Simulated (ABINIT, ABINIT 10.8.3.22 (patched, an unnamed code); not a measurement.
**Quasiparticle gap of Diamond (Fd-3m, 2 atoms a cell) in ABINIT**

How does a plane-wave GW calculation on Diamond (Fd-3m, 2 atoms a cell) run from the first input to the gap?

Method: LDA and many-body steps on it, plane waves, in ABINIT 10.8.3.22 (patched build).

**Experimental background.**

- Gap 5.5 eV: band gap, experimental literature value; bulk crystal (quoted in “Fermi level pinning by defects can explain the large reported carbon 1s binding energy variations in diamond”, 2019, arxiv:1902.02958).

- Gap 5.47 eV: experimental band gap used as input; bulk crystal (quoted in “Enhanced Electron Emission Performance and Air‐Surface Stability in ScO‐Terminated Diamond for Thermionic Energy Converters”, 2024, pmc:11600692).

Most raw output is cut from this account.

### Step 1. Starting point

The structure is cubic, space group Fd-3m (No. 227). Conventional cell: a = 3.567 Å, b = 3.567 Å, c = 3.567 Å, α = 90.00°, β = 90.00°, γ = 90.00°. Nearest to C lie 4 C at 1.54 Å.

The cell and positions come from the Crystallography Open Database and are kept as given unless a step says otherwise.

### Step 2. Ground state

This step: ABINIT 10.8.3.22 (patched build); DFT, LDA, plane waves, norm-conserving pseudopotentials.

The ground-state density comes first.

The input, run.abi:

```
acell 3*1.0 Angstrom
rprim 
  -0.000000000000 1.783370000000 1.783370000000
  1.783370000000 -0.000000000000 1.783370000000
  1.783370000000 1.783370000000 0.000000000000
ntypat 1
znucl 6
natom 2
typat 1 1
xred 
  -0.000000000000 0.000000000000 0.000000000000
  0.250000000000 0.250000000000 0.250000000000
pp_dirpath "pseudos"
pseudos "C.upf"
ecut 37
ngkpt 10 10 10
nshiftk 1
shiftk 0 0 0
kptopt 1
chksymbreak 0
nband 9
occopt 1
tolvrs 1e-10
nstep 60
prtwf 0
optforces 0
optstress 0
indata_prefix "in"
outdata_prefix "out"
tmpdata_prefix "tmp"
```

On the command line:

```bash
$ abinit run.abi > log
```

It took 5.9 s on 1 MPI rank of Arm Neoverse V2, shared host; peak memory 0.06 GiB.

This step gave:

* total energy: -328.2734 eV
* gap: 4.179 eV
* k of the valence top: 0, 0, 0
* k of the conduction bottom: 0.4, 0.4, 0
* least direct gap: 5.561 eV

The gap is indirect, with the least direct gap 1.38 eV higher.

### Step 3. Bands along the symmetry lines

Levels along a band path, at the cheap level, show where the edges lie and whether the meshes to come will hold them.

The input, run.abi:

```
acell 3*1.0 Angstrom
rprim 
  -0.000000000000 1.783370000000 1.783370000000
  1.783370000000 -0.000000000000 1.783370000000
  1.783370000000 1.783370000000 0.000000000000
ntypat 1
znucl 6
natom 2
typat 1 1
xred 
  -0.000000000000 0.000000000000 0.000000000000
  0.250000000000 0.250000000000 0.250000000000
pp_dirpath "pseudos"
pseudos "C.upf"
ecut 37
iscf -2
irdden 1
kptopt 0
nkpt 50
kpt 
  0.00000000 0.00000000 0.00000000
  0.06250000 0.00000000 0.06250000
  0.12500000 0.00000000 0.12500000
  0.18750000 0.00000000 0.18750000
  0.25000000 0.00000000 0.25000000
  0.31250000 0.00000000 0.31250000
  0.37500000 0.00000000 0.37500000
  0.43750000 0.00000000 0.43750000
  0.50000000 0.00000000 0.50000000
  0.51562500 0.03125000 0.51562500
  0.53125000 0.06250000 0.53125000
  0.54687500 0.09375000 0.54687500
  0.56250000 0.12500000 0.56250000
  0.57812500 0.15625000 0.57812500
  0.59375000 0.18750000 0.59375000
  0.60937500 0.21875000 0.60937500
  0.62500000 0.25000000 0.62500000
  0.37500000 0.37500000 0.75000000
  0.32812500 0.32812500 0.65625000
  0.28125000 0.28125000 0.56250000
  0.23437500 0.23437500 0.46875000
  0.18750000 0.18750000 0.37500000
  0.14062500 0.14062500 0.28125000
  0.09375000 0.09375000 0.18750000
  0.04687500 0.04687500 0.09375000
  0.00000000 0.00000000 0.00000000
  0.06250000 0.06250000 0.06250000
  0.12500000 0.12500000 0.12500000
  0.18750000 0.18750000 0.18750000
  0.25000000 0.25000000 0.25000000
  0.31250000 0.31250000 0.31250000
  0.37500000 0.37500000 0.37500000
  0.43750000 0.43750000 0.43750000
  0.50000000 0.50000000 0.50000000
  0.50000000 0.46875000 0.53125000
  0.50000000 0.43750000 0.56250000
  0.50000000 0.40625000 0.59375000
  0.50000000 0.37500000 0.62500000
  0.50000000 0.34375000 0.65625000
  0.50000000 0.31250000 0.68750000
  0.50000000 0.28125000 0.71875000
  0.50000000 0.25000000 0.75000000
  0.50000000 0.21875000 0.71875000
  0.50000000 0.18750000 0.68750000
  0.50000000 0.15625000 0.65625000
  0.50000000 0.12500000 0.62500000
  0.50000000 0.09375000 0.59375000
  0.50000000 0.06250000 0.56250000
  0.50000000 0.03125000 0.53125000
  0.50000000 0.00000000 0.50000000
istwfk *1
nband 11
nbdbuf 2
tolwfr 1e-08
nstep 40
prtwf 0
prtvol 0
indata_prefix "in"
outdata_prefix "out"
tmpdata_prefix "tmp"
```

On the command line:

```bash
$ abinit run.abi > log
```

It took 4.3 s on 1 MPI rank; peak memory 0.06 GiB.

Numbers from this step:

| Property | Result |
| --- | --- |
| gap | 4.142 eV |
| k of the valence top | 0, 0, 0 |
| k of the conduction bottom | 0.375, 0, 0.375 |
| least direct gap | 5.561 eV |

The gap is 4.142 eV, −0.036 eV from the run before at this level.

The electronic bands at the labelled points (eV, zero at the top of the highest filled band; v1 is the highest filled band, c1 the lowest empty one):

| point | v4 | v3 | v2 | v1 | c1 | c2 | c3 | c4 |
| --- | --- | --- | --- | --- | --- | --- | --- | --- |
| Γ | -21.35 | 0.00 | 0.00 | 0.00 | 5.56 | 5.56 | 5.56 | 13.52 |
| halfway | -19.07 | -4.41 | -4.13 | -4.13 | 4.44 | 10.24 | 11.51 | 11.51 |
| X | -12.64 | -12.64 | -6.32 | -6.32 | 4.76 | 4.76 | 16.62 | 16.62 |
| halfway | -12.54 | -12.38 | -7.60 | -6.08 | 4.99 | 6.65 | 15.95 | 16.29 |
| U | -12.79 | -11.61 | -9.38 | -5.38 | 5.67 | 10.70 | 14.24 | 15.52 |
| jump to K | -12.79 | -11.61 | -9.38 | -5.38 | 5.67 | 10.70 | 14.24 | 15.52 |
| halfway | -18.79 | -6.44 | -5.57 | -1.75 | 8.11 | 8.65 | 10.02 | 13.63 |
| Γ | -21.35 | 0.00 | 0.00 | 0.00 | 5.56 | 5.56 | 5.56 | 13.52 |
| halfway | -19.63 | -6.55 | -1.75 | -1.75 | 7.75 | 7.75 | 8.22 | 14.56 |
| L | -15.51 | -13.39 | -2.81 | -2.81 | 8.43 | 8.43 | 9.04 | 15.40 |
| halfway | -14.50 | -12.36 | -6.28 | -4.71 | 8.22 | 9.49 | 13.04 | 14.72 |
| W | -11.80 | -11.80 | -8.38 | -8.38 | 10.50 | 10.50 | 12.35 | 12.35 |
| halfway | -12.28 | -12.28 | -7.34 | -7.34 | 6.85 | 6.85 | 15.43 | 15.43 |
| X | -12.64 | -12.64 | -6.32 | -6.32 | 4.76 | 4.76 | 16.62 | 16.62 |

### Step 4. Empty states on the mesh, 6×6×6 mesh, 82 bands

The sums over transitions need many empty states on a uniform mesh; this step solves for them.

The input, run.abi:

```
acell 3*1.0 Angstrom
rprim 
  -0.000000000000 1.783370000000 1.783370000000
  1.783370000000 -0.000000000000 1.783370000000
  1.783370000000 1.783370000000 0.000000000000
ntypat 1
znucl 6
natom 2
typat 1 1
xred 
  -0.000000000000 0.000000000000 0.000000000000
  0.250000000000 0.250000000000 0.250000000000
pp_dirpath "pseudos"
pseudos "C.upf"
ecut 37
ngkpt 6 6 6
nshiftk 1
shiftk 0 0 0
kptopt 1
chksymbreak 0
iscf -2
irdden 1
istwfk *1
nband 82
nbdbuf 6
tolwfr 1e-09
nstep 60
prtvol 0
indata_prefix "in"
outdata_prefix "out"
tmpdata_prefix "tmp"
```

On the command line:

```bash
$ abinit run.abi > log
```

Elapsed: 17 s, on 1 MPI rank; peak memory 0.07 GiB.

Numbers from this step:

```yaml
gap: 4.162 eV
k_of_the_valence_top: 0, 0, 0
k_of_the_conduction_bottom: 0.3333, 0.3333, 0
least_direct_gap: 5.561 eV
k_points_computed: 16
lowest_point_of_the_top_converged_band_above_the_valence_top: 175.9665 eV
```

On this mesh the gap is 4.162 eV.

### Step 5. Screening, 6×6×6 mesh, 76 bands, screening to 217.7 eV

The RPA dielectric matrix is built and inverted for each q.

This step: RPA screening on LDA, plane waves, norm-conserving pseudopotentials.

run.abi: that of step 4 with these lines changed.

```diff
@@ -20,10 +20,11 @@
 chksymbreak 0
-iscf -2
-irdden 1
 istwfk *1
-nband 82
-nbdbuf 6
-tolwfr 1e-09
-nstep 60
-prtvol 0
+occopt 1
+irdwfk 1
+optdriver 3
+nband 76
+ecuteps 8
+inclvkb 2
+awtr 1
+symchi 1
 indata_prefix "in"
```

On the command line:

```bash
$ abinit run.abi > log
```

It took 29 s on 1 MPI rank; peak memory 0.23 GiB.

Numbers from this step:

```
ε∞ with local fields, on this mesh, along the program's q direction : 5.799
the same without local fields                                       : 6.226
plasma frequency                                                    : 31.18 eV
plane waves in the screening matrix                                 : 65
```

Local fields lower ε∞ by 7 %. On a Γ-centred mesh this coarse the value itself is usually too large, while a short band sum pulls it down.

### Step 6. Self-energy, 6×6×6 mesh, 76 bands, screening to 217.7 eV

The self-energy is evaluated for the states that the input lists, and the levels follow from it, in one-shot runs by the linearised quasiparticle equation.

This step: G0W0 on LDA, plane waves, norm-conserving pseudopotentials.

run.abi: that of step 5 with these lines changed.

```diff
@@ -23,8 +23,17 @@
 irdwfk 1
-optdriver 3
+optdriver 4
 nband 76
+gwcalctyp 0
+ecutsigx 37
+symsigma 1
+nkptgw 2
+kptgw 
+  0.0000000000 0.0000000000 0.0000000000
+  0.3333333333 0.3333333333 0.0000000000
+bdgw 
+  2 7
+  3 6
 ecuteps 8
-inclvkb 2
-awtr 1
-symchi 1
+irdscr 1
+ppmodel 1
 indata_prefix "in"
```

On the command line:

```bash
$ abinit run.abi > log
```

Elapsed: 6 s, on 1 MPI rank; peak memory 0.23 GiB.

This step gave:

```yaml
g0w0_gap_on_the_points_computed: 5.616 eV
starting_gap_on_the_mesh: 4.162 eV
k_of_the_valence_top: 0, 0, 0
k_of_the_conduction_bottom: 0.3333, 0.3333, 0
z_at_the_valence_top: 0.83
z_at_the_conduction_bottom: 0.84
least_direct_g0w0_gap_on_the_computed_points: 7.340 eV
```

The gap on the mesh goes from 4.16 eV to 5.62 eV, a correction of +1.45 eV.

Limits: finite bands, cutoff and mesh; coarse k mesh. v1 is the top filled band, c1 the lowest empty one. Levels before and after the correction, in eV, zero at the valence-band top of each column:

|  | conduction bottom | valence top |
| --- | --- | --- |
| Kohn-Sham | 4.16 | 0.00 |
| G0W0 | 5.62 | 0.00 |

|  | level | energy (eV) |
| --- | --- | --- |
| Kohn-Sham | Γ v3-v1 | 0.000 |
| Kohn-Sham | Γ c1-c3 | 5.561 |
| Kohn-Sham | (0.333 0.333 0) v2-v1 | -5.326 |
| Kohn-Sham | (0.333 0.333 0) c1 | 4.162 |
| Kohn-Sham | (0.333 0.333 0) c2 | 7.721 |
| G0W0 | Γ v3-v1 | 0.000 |
| G0W0 | Γ c1-c3 | 7.340 |
| G0W0 | (0.333 0.333 0) v2-v1 | -5.620 |
| G0W0 | (0.333 0.333 0) c1 | 5.616 |
| G0W0 | (0.333 0.333 0) c2 | 9.247 |

### Step 7. Where the time went

Times are wall times on 1 MPI rank of Arm Neoverse V2, shared host, good to a factor of about two.

| step | time | share | memory (GiB) |
| --- | --- | --- | --- |
| ground state | 5.9 s | 10 % | 0.06 |
| bands along the symmetry lines | 4.3 s | 7 % | 0.06 |
| empty states on the mesh | 17 s | 27 % | 0.07 |
| screening | 29 s | 47 % | 0.23 |
| self-energy | 6 s | 10 % | 0.23 |

### Step 8. Results

- LDA gap: 4.14 eV, indirect
- G0W0 gap on the mesh: 5.62 eV
- GW settings: 6×6×6 mesh, 76 bands, screening to 217.7 eV, Godby-Needs plasmon pole
- known limits: not at the basis limit; coarse k mesh

**Reading.** G0W0 moves the gap on the mesh from 4.16 eV to 5.62 eV (+1.45 eV), with Z of 0.83 and 0.84 at the edges. Local fields lower the RPA ε∞ on this mesh from 6.23 to 5.80; a Γ-centred mesh this coarse tends to raise both, most where the direct gap is narrow, while a short band sum lowers them. Only 2 of the mesh's irreducible points were corrected, so a valley elsewhere could overtake. The dearest step here is «screening». Against experiment, by G0W0@LDA: the gap of 5.60 eV lies +0.10 eV from the measured 5.5 eV (kind not stated, quoted 2019); the gap of 5.60 eV lies +0.13 eV from the measured 5.47 eV (kind not stated, quoted 2024). The calculation has static nuclei and no excitons; a measured gap holds zero-point and thermal motion, which mostly lowers it. Bands and cutoff are finite, so the gap is not at the basis limit. The miss can reach some tenths of an eV and take either sign; the mesh is an error of its own. In the G0W0 run levels were corrected at 2 k points alone, so a gap called «on the mesh» is the least over those, and an edge elsewhere would be missed. The 6×6×6 mesh is coarse for this cell, which bears on the long-range parts of exchange and screening.

[Paths, hosts, dates, memory and timing lines, banners, echoed tables and standing remarks are left out of the program output.]

[Logs are printed without paths, hosts, clocks, repeated set-up lines and the standing remarks that a program may print on its own settings, such as how far it seeks lower states.]

[Runs of the session that timed out or met a known fault of the program may be left out.]

[Hosts, paths, dates, database ids (printed as entryN), source tags and the programs' standing remarks are cut or masked in the printed files.]

[G0W0 gaps are taken among the corrected bands and points alone; a level outside them can change the order at an edge.]

[Where the unnamed code stands beside ABINIT at settings called matched, ABINIT's density can come from a denser mesh and the files from another edition; pairs whose starting gaps differed by over 0.03 eV were left out, so agreement reads better than it is.]
